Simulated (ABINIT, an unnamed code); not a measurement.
# NaCl (Fm-3m): one GW calculation in two programs, part 2 of 2

Wanted: a cross-check of GW on NaCl (Fm-3m) between programs and kinds of potentials.

ABINIT 10.8.3.22 (patched build) and the unnamed code; PBE and many-body steps on it, plane waves. Known limits of the many-body steps: not at the basis limit; coarse k mesh.

So far. Step 3 (Screening, 4×4×4 mesh, 37 bands, screening to 114.3 eV): Local fields lower ε∞ by 15 %. On a Γ-centred mesh this coarse the value itself is usually too large, while a short band sum pulls it down. Step 4 (ABINIT, norm-conserving, Godby-Needs plasmon pole): The gap on the mesh goes from 5.15 eV to 7.92 eV, a correction of +2.77 eV.

The database entry behind the starting cell differs from later determinations by our own check (an axis about 0.4 % short against later determinations), so it need not match the best structure at ambient conditions.

## (6) ABINIT, norm-conserving, contour deformation

This step: G0W0 on PBE, plane waves, norm-conserving pseudopotentials.

run.abi reads:

```
acell 3*1.0 Angstrom
rprim 
  0.000000000000 2.810000000000 2.810000000000
  2.810000000000 0.000000000000 2.810000000000
  2.810000000000 2.810000000000 0.000000000000
ntypat 2
znucl 11 17
natom 2
typat 1 2
xred 
  0.000000000000 0.000000000000 0.000000000000
  0.500000000000 0.500000000000 0.500000000000
pp_dirpath "pseudos"
pseudos "Na.upf, Cl.upf"
ecut 38
ngkpt 4 4 4
nshiftk 1
shiftk 0 0 0
kptopt 1
chksymbreak 0
istwfk *1
occopt 1
irdwfk 1
optdriver 4
nband 37
gwcalctyp 2
ecutsigx 38
symsigma 1
nkptgw 1
kptgw 
  0.0000000000 0.0000000000 0.0000000000
bdgw 
  6 12
ecuteps 4.2
irdscr 1
indata_prefix "in"
outdata_prefix "out"
tmpdata_prefix "tmp"
```

Started as:

```bash
$ abinit run.abi > log
```

Numbers of over 12 decimals in the logs are rounded to 6 here.

The log of the run:

```text
.Version 10.8.3.22 of ABINIT. v10.8.2 released Aug 2026.

 Symmetries : space group Fm -3 m (#225); Bravais cF (face-center cubic)
[... echo of the input left out ...]
== DATASET  1 ==================================================================
-   mpi_nproc: 1, omp_nthreads: -1 (-1 if OMP is not activated)

--- !DatasetInfo
iteration_state: {dtset: 1, }
dimensions: {natom: 2, nkpt: 8, mband: 37, nsppol: 1, nspinor: 1, nspden: 1, mpw: 3383, }
cutoff_energies: {ecut:  38.0, pawecutdg:  -1.0, }
electrons: {nelect:   1.60000000E+01, charge:   0.00000000E+00, occopt:   1.00000000E+00, tsmear:   1.00000000E-02, }

 SIGMA: Calculation of the GW corrections

 Based on a program developped by R.W. Godby, V. Olevano, G. Onida, and L. Reining.
 Incorporated in ABINIT by V. Olevano, G.-M. Rignanese, and M. Torrent.
.Using double precision arithmetic ; gwpc =  8

[... cell and pseudopotentials left out ...]
--------------------------------------------------------------------------------

 ==== K-mesh for the wavefunctions ====
 Number of points in the irreducible wedge :     8
[... list of points left out ...]
 Together with 48 symmetry operations and time-reversal symmetry
 yields    64 points in the full Brillouin Zone.

 ==== Q-mesh for screening function ====
 Number of points in the irreducible wedge :     8
[... list of points left out ...]
 Together with 48 symmetry operations and time-reversal symmetry
 yields    64 points in the full Brillouin Zone.

 vcoul_init : cutoff-mode = AUXILIARY_FUNCTION
 q-points for optical limit:   1
     1)      0.000010    0.000020    0.000030
 setmesh: FFT mesh size selected  =    45x   45x   45
          total number of points  =        91125

 Number of electrons calculated from density =   16.0000; Expected =   16.0000
[...]
number of symmetry operations                      48
 number of k-points in BZ                           64
 number of q-points in BZ                           64
 number of frequencies for dSigma/dE                 9
 frequency step for dSigma/dE [eV]                0.25
 number of omega for Sigma on real axis              0
 max omega for Sigma on real axis  [eV]           0.00
 zcut for avoiding poles [eV]                     0.10

 EPSILON^-1 parameters (SCR file):
 dimension of the eps^-1 matrix on file            113
 dimension of the eps^-1 matrix used               113
 number of plane-waves for wavefunctions          3383
 number of bands                                    37
 number of q-points in IBZ                           8
 number of frequencies                              24
 number of real frequencies                         16
 number of imag frequencies                          8

 matrix elements of self-energy operator (all in [eV])

 Perturbative Calculation

--- !SelfEnergy_ee
iteration_state: {dtset: 1, }
kpoint     : [   0.000,    0.000,    0.000, ]
spin       : 1
KS_gap     :    5.150
QP_gap     :    7.876
Delta_QP_KS:    2.726
data: !SigmaeeData |
     Band     E0 <VxcDFT>   SigX SigC(E0)      Z dSigC/dE  Sig(E)    E-E0       E
        6  -0.539 -14.493 -18.927   2.387   0.800  -0.250 -16.130  -1.636  -2.175
        6   0.000   0.000   0.000   0.000   0.000   0.000   0.000   0.000   0.000
        7  -0.539 -14.493 -18.927   2.387   0.800  -0.250 -16.130  -1.636  -2.175
[...]
12  10.523  -8.376  -3.599  -2.824   0.846  -0.182  -6.724   1.653  12.176
       12   0.000   0.000   0.000  -0.004   0.000   0.000  -0.003  -0.003  -0.003

== END DATASET(S) ==============================================================
================================================================================

 -outvars: echo values of variables after computation  --------
           etotal      0.0000000000E+00
            nband          37
             nkpt           8
          spgroup         225
 [... the other variables as echoed above ...]

 Calculation completed.
```

This step gave:

- G0W0 gap on the points computed: 7.876 eV
- starting gap on the mesh: 5.150 eV
- k of the valence top: 0, 0, 0
- k of the conduction bottom: 0, 0, 0
- Z at the valence top: 0.8
- Z at the conduction bottom: 0.859
- least direct G0W0 gap on the computed points: 7.876 eV

Against G0W0 in ABINIT (4×4×4 mesh, 37 bands, screening to 114.3 eV, Godby-Needs plasmon pole), the gap moves by −0.041 eV.

## (7) the unnamed code, norm-conserving, Godby-Needs plasmon pole

This step: unnamed code; G0W0 on PBE, plane waves, norm-conserving pseudopotentials.

G0W0 replaces the xc potential by the self-energy, built once from these orbitals. Only a window of levels is corrected, while the sums run over the empty bands that the input names.

input.yaml reads:

```yaml
crystal:
  lattice:
    - [0.0, 2.81, 2.81]
    - [2.81, 0.0, 2.81]
    - [2.81, 2.81, 0.0]
  atoms:
    - { symbol: Na, position: [0.0, 0.0, 0.0] }
    - { symbol: Cl, position: [0.5, 0.5, 0.5] }
kpoints:
  mp_grid: { grid: [4, 4, 4] }
hamiltonian:
  xc: pbe
  pseudopotentials: { kind: nc, accuracy: standard }
scf:
  occupations: { method: fixed }
gw:
  n_empty_bands: 29
  ecut_chi: 114.29
  qp_bands: [v2, c2]
  qp_kpoints: [[0.0, 0.0, 0.0]]
  screening: { model: godby_needs }
  pair_densities: pseudo
  plasmon_pole_fit_frequency: 22.2968
basis:
  ecutwfc: 1034.03
```

Started as:

```bash
$ dft run input.yaml --threads 1 --pin off --max-ram 2764MiB --backend cpu --events-out ev --progress --plain --runs-dir out
```

The log of the run:

```text
Warning: basis.ecutwfc = 1034.03 eV is below the records' recommended 1197.300995 eV, and the density's cutoff is lower with it unless basis.ecutrho_ratio is high enough to keep the records' density cutoff: compare with a run at a higher cutoff
Engine: dft, x86_64-unknown-linux-gnu
Pseudopotentials: kind: nc
Pseudopotential: Na, nc, valence charge 9, recommended cutoff 1197.300995 eV (normal), Na.nc.paw (PseudoDojo's, or run here from an input of PseudoDojo's; its table is named by hamiltonian.pseudopotentials.accuracy)
Pseudopotential: Cl, nc, valence charge 7, recommended cutoff 789.130201 eV (normal), Cl.nc.paw (PseudoDojo's, or run here from an input of PseudoDojo's; its table is named by hamiltonian.pseudopotentials.accuracy)
Functional definition: PBE
  parameter kappa = 0.804
  parameter beta = 0.066725
  exchange = pbe_x(kappa = kappa, mu = beta*pi^2/3)
  correlation = pbe_c(beta = beta)
Crystal: 2 atoms, lattice volume = 44.376 Å³
Basis set: ecut = 1034.03 eV, 3383 PW (Γ)
Bands: 12, of which v1, the nominal top of the filled ones, is band 8 counted from 1 (7 counted from 0)
Symmetry: 48 space group operations
Space group: Fm-3m (ITA 225), of the structure as read, at distance tolerance 3.5e-5 Å
k-points: 8 of 64
Non-local potential: Na, projectors of the file, l = 0: 2, l = 1: 2
Non-local potential: Cl, projectors of the file, l = 0: 2, l = 1: 2, l = 2: 2
Initial density: superposition of atomic densities (chi_scale 0.1, normalization cell, long waves kept (reshape's long-wave potential 0.00 eV rms))
Initial wavefunctions: pseudopotential atomic-orbital guess
Functional: x = pbe(κ = 0.804, μ = 0.219515), c = pbe(β = 0.066725)
SCF iter   1: F=—  HF=-1694.920257 eV  |F-HF|=—  |Δ(HF+E_count)|=         —  Δρ=8.59e-2  dr2=2.18e0  ethr=3.10e-3  ⟨swp⟩=5.0  Hψ=525  notcnv=0  defer=8
preconditioner: auto → none  [insulator: Δε(μ)=4.021 eV  Ē_g=12.770 eV  n_scr=14 (ndim 8)  ℏωp=15.8 eV  f_vac=0.000  ε∞_Penn≈2.5]
SCF iter   2: F=—  HF=-1693.837655 eV  |F-HF|=—  |Δ(HF+E_count)|=    1.08e0  Δρ=1.69e-2  dr2=1.15e-1  ethr=3.10e-3  ⟨swp⟩=3.0  Hψ=279  notcnv=0  defer=6
SCF iter   3: F=—  HF=-1693.801503 eV  |F-HF|=—  |Δ(HF+E_count)|=   3.62e-2  Δρ=8.23e-3  dr2=1.19e-2  ethr=7.18e-4  ⟨swp⟩=2.6  Hψ=172  notcnv=0  defer=13
SCF iter   4: F=—  HF=-1693.801504 eV  |F-HF|=—  |Δ(HF+E_count)|=   1.78e-6  Δρ=1.91e-3  dr2=9.87e-4  ethr=7.47e-5  ⟨swp⟩=3.2  Hψ=148  notcnv=0  defer=13
SCF iter   5: F=—  HF=-1693.801861 eV  |F-HF|=—  |Δ(HF+E_count)|=   3.56e-4  Δρ=2.24e-4  dr2=1.47e-5  ethr=6.17e-6  ⟨swp⟩=2.0  Hψ=147  notcnv=0  defer=13
SCF iter   6: F=—  HF=-1693.801883 eV  |F-HF|=—  |Δ(HF+E_count)|=   2.27e-5  Δρ=2.95e-5  dr2=4.34e-7  ethr=9.19e-8  ⟨swp⟩=2.4  Hψ=159  notcnv=0  defer=13
SCF iter   7: F=-1693.801883 eV  HF=-1693.801883 eV  |F-HF|=2.61e-9  |Δ(HF+E_count)|=   1.48e-7  Δρ=3.95e-6  dr2=5.25e-9  ethr=6.25e-10  ⟨swp⟩=7.2  Hψ=555  notcnv=0
SCF 1 converged in 7 iterations: F = -1693.801883 eV  dr2 = 5.25e-9
NSCF: frozen V_eff on 8 k-points
G₀W₀ screening: q 1/8
[... further progress lines ...]
NSCF: frozen V_eff on 1 k-points
SCF converged after 7 iterations
Free energy (F): -1693.801883 eV
Harris-Foulkes:  -1693.801883 eV  (|F-HF|=2.61e-9)
Internal energy: -1693.801883 eV  (E = F + TS)
E sigma→0 (E₀):  -1693.801883 eV
Fermi energy:    1.143750 eV
--- Per-component energies (eV) ---
  E_band       = -234.202212
  E_kinetic    = 911.221475
  E_local      = -1572.909159  (includes V_loc(G=0)·N_el)
  E_nonlocal   = -343.260407
  E_hartree    = 561.410564
  E_xc         = -310.779199
  E_vxc        = -352.075752  (∫ρ·V_xc dr)
  E_ewald      = -939.485157
  E_smearing   = -0.000000  (= −TS)
  E_closure    = 0.000000  (closes the sum)
  Σ components = -1693.801883   (vs F -1693.801883, Δ=0.00e0)
--- Band table (eV; the first three rows and the last of 8) ---
  k-point 0: bands = [... 4 lower, -11.5365, 1.1438, 1.1438, 1.1438, 6.2923, 12.2044, 12.2044, 12.2044]
  k-point 1: bands = [... 4 lower, -11.3694, 0.0319, 1.0059, 1.0059, 7.7675, 11.1526, 12.4813, 12.4813]
  k-point 2: bands = [... 4 lower, -11.1921, -0.8083, 0.8763, 0.8763, 8.4235, 11.8605, 12.0608, 12.0608]
  k-point 7: bands = [... 4 lower, -11.1259, -0.0613, -0.0613, 0.3796, 9.9871, 10.8499, 10.8499, 12.5139]
--- G₀W₀: ω_p = 22.2968 eV, 64 q-points, 29 empty bands' worth ---
  eigenvalues of the whole cell's RPA ε∞ on this k-mesh (on a slab, of 1 + 4πα/V) = 2.3608, 2.3608, 2.3608; static W/v taken at q = 0 is 0.423582
  GN-PPA: 251820/951115 pairs with Re ω̃² < 0 across q-mesh
  bands read: the sum over 37 bands ends inside a degenerate multiplet in 3 slots, whose members it reads at an even weight; the widest, k=0: bands 37 to 39 (counted from 1) at 1/3 each
    ik  band        ε_KS         Σx   Σc(E_QP)       V_xc       Z   E_QP_lin       E_QP  E_QP is
     0     7      1.1438   -19.0422     2.8370   -14.4929  0.8140    -0.5869    -0.5686  root
     0     8      1.1438   -19.0422     2.8370   -14.4929  0.8140    -0.5869    -0.5686  root
     0     9      6.2923    -4.1635    -2.9592    -8.1782  0.8650     7.3539     7.3479  root
     0    10     12.2044    -3.5990    -3.1462    -8.3762  0.8573    13.8472    13.8354  root
```

It took 3.5 s on 1 thread; peak memory 0.36 GiB.

Numbers from this step:

| Property | Result |
| --- | --- |
| G0W0 gap on the points computed | 7.916 eV |
| starting gap on the mesh | 5.149 eV |
| Z at the valence top | 0.8140 |
| Z at the conduction bottom | 0.8650 |
| k of the valence top | 0, 0, 0 |
| k of the conduction bottom | 0, 0, 0 |
| gap by the linearised equation | 7.941 eV |

Against G0W0 in ABINIT (4×4×4 mesh, 37 bands, screening to 114.3 eV, Godby-Needs plasmon pole), the gap moves by −0.001 eV.

## (8) the unnamed code, PAW, contour deformation

This step: G0W0 on PBE, plane waves, PAW.

input.yaml, the sections that differ from step 7:

```yaml
hamiltonian:
  xc: pbe
gw:
  n_empty_bands: 29
  ecut_chi: 114.29
  qp_bands: [v2, c2]
  qp_kpoints: [[0.0, 0.0, 0.0]]
  screening: { model: contour_deformation }
# crystal, kpoints, scf: as in step 7
# basis: removed
```

The log of the run:

```text
[...]
Crystal: 2 atoms, lattice volume = 44.376 Å³
Basis set: ecut = 420 eV, 893 PW (Γ)
Bands: 12, of which v1, the nominal top of the filled ones, is band 8 counted from 1 (7 counted from 0)
Symmetry: 48 space group operations
[...]
k-points: 8 of 64
[...]
SCF iter   1: F=—  HF=-2569.547664 eV  |F-HF|=—  |Δ(HF+E_count)|=         —  Δρ=1.00e-3  dr2=6.62e-4  ethr=1.77e-3  ⟨swp⟩=4.9  Hψ=486  notcnv=0  defer=11
[...]
SCF iter   8: F=-2569.547487 eV  HF=-2569.547487 eV  |F-HF|=9.95e-9  |Δ(HF+E_count)|=   6.47e-8  Δρ=4.44e-6  dr2=1.38e-8  ethr=6.25e-10  ⟨swp⟩=5.1  Hψ=355  notcnv=0
SCF 1 converged in 8 iterations: F = -2569.547487 eV  dr2 = 1.38e-8
[...]
NSCF: frozen V_eff on 8 k-points
G₀W₀ screening: q 1/8
[... further progress lines ...]
[...]
SCF converged after 8 iterations
Free energy (F): -2569.547487 eV
[...]
Internal energy: -2569.547487 eV  (E = F + TS)
E sigma→0 (E₀):  -2569.547487 eV
Fermi energy:    1.188994 eV
[...]
--- Band table (eV; the first three rows and the last of 8) ---
  k-point 0: bands = [... 4 lower, -11.4910, 1.1890, 1.1890, 1.1890, 6.3366, 12.2307, 12.2307, 12.2307]
  k-point 1: bands = [... 4 lower, -11.3237, 0.0762, 1.0504, 1.0504, 7.8110, 11.1883, 12.5129, 12.5129]
  k-point 2: bands = [... 4 lower, -11.1462, -0.7645, 0.9203, 0.9203, 8.4641, 11.9041, 12.0982, 12.0982]
  k-point 7: bands = [... 4 lower, -11.0801, -0.0172, -0.0172, 0.4238, 10.0285, 10.8871, 10.8871, 12.5512]
--- G₀W₀: contour deformation, 5 samples at zero and on the imaginary axis and 2 off it, 64 q-points, 29 empty bands' worth ---
[...]
0     7      1.1890   -21.1802     2.8813   -16.8098  0.8012    -0.3250    -0.3001  root
     0     8      1.1890   -21.1802     2.8813   -16.8098  0.8012    -0.3250    -0.3001  root
     0     9      6.3366    -5.2504    -2.9432    -9.2863  0.8591     7.4383     7.4293  root
     0    10     12.2307    -3.7043    -3.1929    -8.5082  0.8474    13.8702    13.8417  root
```

It took 1.8 s on 1 thread; peak memory 0.32 GiB.

This step gave:

| Property | Result |
| --- | --- |
| G0W0 gap on the points computed | 7.729 eV |
| starting gap on the mesh | 5.148 eV |
| Z at the valence top | 0.8012 |
| Z at the conduction bottom | 0.8591 |
| k of the valence top | 0, 0, 0 |
| k of the conduction bottom | 0, 0, 0 |
| gap by the linearised equation | 7.763 eV |

Against G0W0 in ABINIT (4×4×4 mesh, 37 bands, screening to 114.3 eV, contour deformation), the gap moves by −0.147 eV.

## (9) the unnamed code, norm-conserving, contour deformation

This step: G0W0 on PBE, plane waves, norm-conserving pseudopotentials.

Edit input.yaml of step 8 so:

```diff
@@ -12,2 +12,3 @@
   xc: pbe
+  pseudopotentials: { kind: nc, accuracy: standard }
 scf:
@@ -20 +21,4 @@
   screening: { model: contour_deformation }
+  pair_densities: pseudo
+basis:
+  ecutwfc: 1034.03
```

The log of the run:

```text
[...]
Crystal: 2 atoms, lattice volume = 44.376 Å³
Basis set: ecut = 1034.03 eV, 3383 PW (Γ)
Bands: 12, of which v1, the nominal top of the filled ones, is band 8 counted from 1 (7 counted from 0)
Symmetry: 48 space group operations
[...]
k-points: 8 of 64
[...]
k-point 7: bands = [... 4 lower, -11.1259, -0.0613, -0.0613, 0.3796, 9.9871, 10.8499, 10.8499, 12.5139]
[...]
0     7      1.1438   -19.0422     2.8756   -14.4929  0.7996    -0.5620    -0.5300  root
     0     8      1.1438   -19.0422     2.8756   -14.4929  0.7996    -0.5620    -0.5300  root
     0     9      6.2923    -4.1635    -2.9595    -8.1782  0.8588     7.3559     7.3476  root
     0    10     12.2044    -3.5990    -3.1768    -8.3762  0.8472    13.8328    13.8048  root
[key lines of the parts left out:]
SCF converged after 7 iterations
Free energy (F): -1693.801883 eV
Fermi energy:    1.143750 eV
```

It took 4 s on 1 thread; peak memory 0.34 GiB.

Numbers from this step:

* G0W0 gap on the points computed: 7.878 eV
* starting gap on the mesh: 5.149 eV
* k of the valence top: 0, 0, 0
* k of the conduction bottom: 0, 0, 0
* gap by the linearised equation: 7.918 eV

Against G0W0 in ABINIT (4×4×4 mesh, 37 bands, screening to 114.3 eV, contour deformation), the gap moves by +0.002 eV.

## (10) The runs together

Times are wall times on the hardware named with each run, good to a factor of about two.

```
                                              run   mesh  bands  screening cutoff (eV)  DFT gap (eV)  gap on the mesh (eV)  direct (eV)  ε∞ used   time
ABINIT, norm-conserving, Godby-Needs plasmon pole  4×4×4     37                  114.3         5.150                 7.917        7.917     2.36      -
     ABINIT, norm-conserving, contour deformation  4×4×4     37                  114.3         5.150                 7.876        7.876     2.36      -
unnamed code, norm-conserving, Godby-Needs plasmon pole  4×4×4     37                 114.29         5.149                 7.916            -     2.36  3.5 s
                unnamed, PAW, contour deformation  4×4×4     37                 114.29         5.148                 7.729            -     2.36  1.8 s
    unnamed, norm-conserving, contour deformation  4×4×4     37                 114.29         5.149                 7.878            -     2.36    4 s
```

## (11) Outcome

```json
{
 "ABINIT, norm-conserving, Godby-Needs plasmon pole": "7.917 eV",
 "ABINIT, norm-conserving, contour deformation": "7.876 eV",
 "unnamed code, norm-conserving, Godby-Needs plasmon pole": "7.916 eV",
 "unnamed code, PAW, contour deformation": "7.729 eV",
 "unnamed code, norm-conserving, contour deformation": "7.878 eV",
 "known limits": "not at the basis limit; coarse k mesh"
}
```

What this shows: unnamed code, norm-conserving, Godby-Needs plasmon pole lies −0.001 eV from ABINIT, norm-conserving, Godby-Needs plasmon pole; the starts differ by −0.001 eV and the shifts by +0.001 eV. The unnamed code solves the quasiparticle equation for its root while ABINIT linearises it; linearised, the unnamed code gives 7.941 eV, +0.024 eV from ABINIT. The unnamed code, PAW, contour deformation lies −0.147 eV from ABINIT, norm-conserving, contour deformation; the starts differ by −0.002 eV and the shifts by −0.145 eV. The unnamed code solves the quasiparticle equation for its root while ABINIT linearises it; linearised, the unnamed code gives 7.763 eV, −0.113 eV from ABINIT. The unnamed code, norm-conserving, contour deformation lies +0.002 eV from ABINIT, norm-conserving, contour deformation; the starts differ by −0.001 eV and the shifts by +0.003 eV. The unnamed code solves the quasiparticle equation for its root while ABINIT linearises it; linearised, the unnamed code gives 7.918 eV, +0.042 eV from ABINIT. Rows with PAW differ in potentials and in the treatment of core-valence exchange; only pairs with norm-conserving files and the same frequency model test the programs themselves. The unnamed code builds its density on the GW mesh itself and its time holds the whole chain; ABINIT read a density from a denser mesh. Bands and cutoff are finite, so the gap is not at the basis limit. The miss can reach some tenths of an eV and take either sign; the mesh is an error of its own. In the G0W0 runs levels were corrected at 1 k point alone, so a gap called «on the mesh» is the least over those, and an edge elsewhere would be missed. The 4×4×4 mesh is coarse for this cell (its supercell is 16 Å along the shortest edge). The RPA ε∞ on it, from the PBE start, is 2.36; such meshes misread the long-range screening, most where the gap is narrow.

[Paths, hosts, dates, memory and timing lines, banners, echoed tables and standing remarks are left out of the program output.]

[Logs are printed without paths, hosts, clocks, repeated set-up lines and the standing remarks that a program may print on its own settings, such as how far it seeks lower states.]

[Runs of the session that timed out or met a known fault of the program may be left out.]

[Hosts, paths, dates, database ids (printed as entryN), source tags and the programs' standing remarks are cut or masked in the printed files.]

[G0W0 gaps are taken among the corrected bands and points alone; a level outside them can change the order at an edge.]

[Where the unnamed code stands beside ABINIT at settings called matched, ABINIT's density can come from a denser mesh and the files from another edition; pairs whose starting gaps differed by over 0.03 eV were left out, so agreement reads better than it is.]
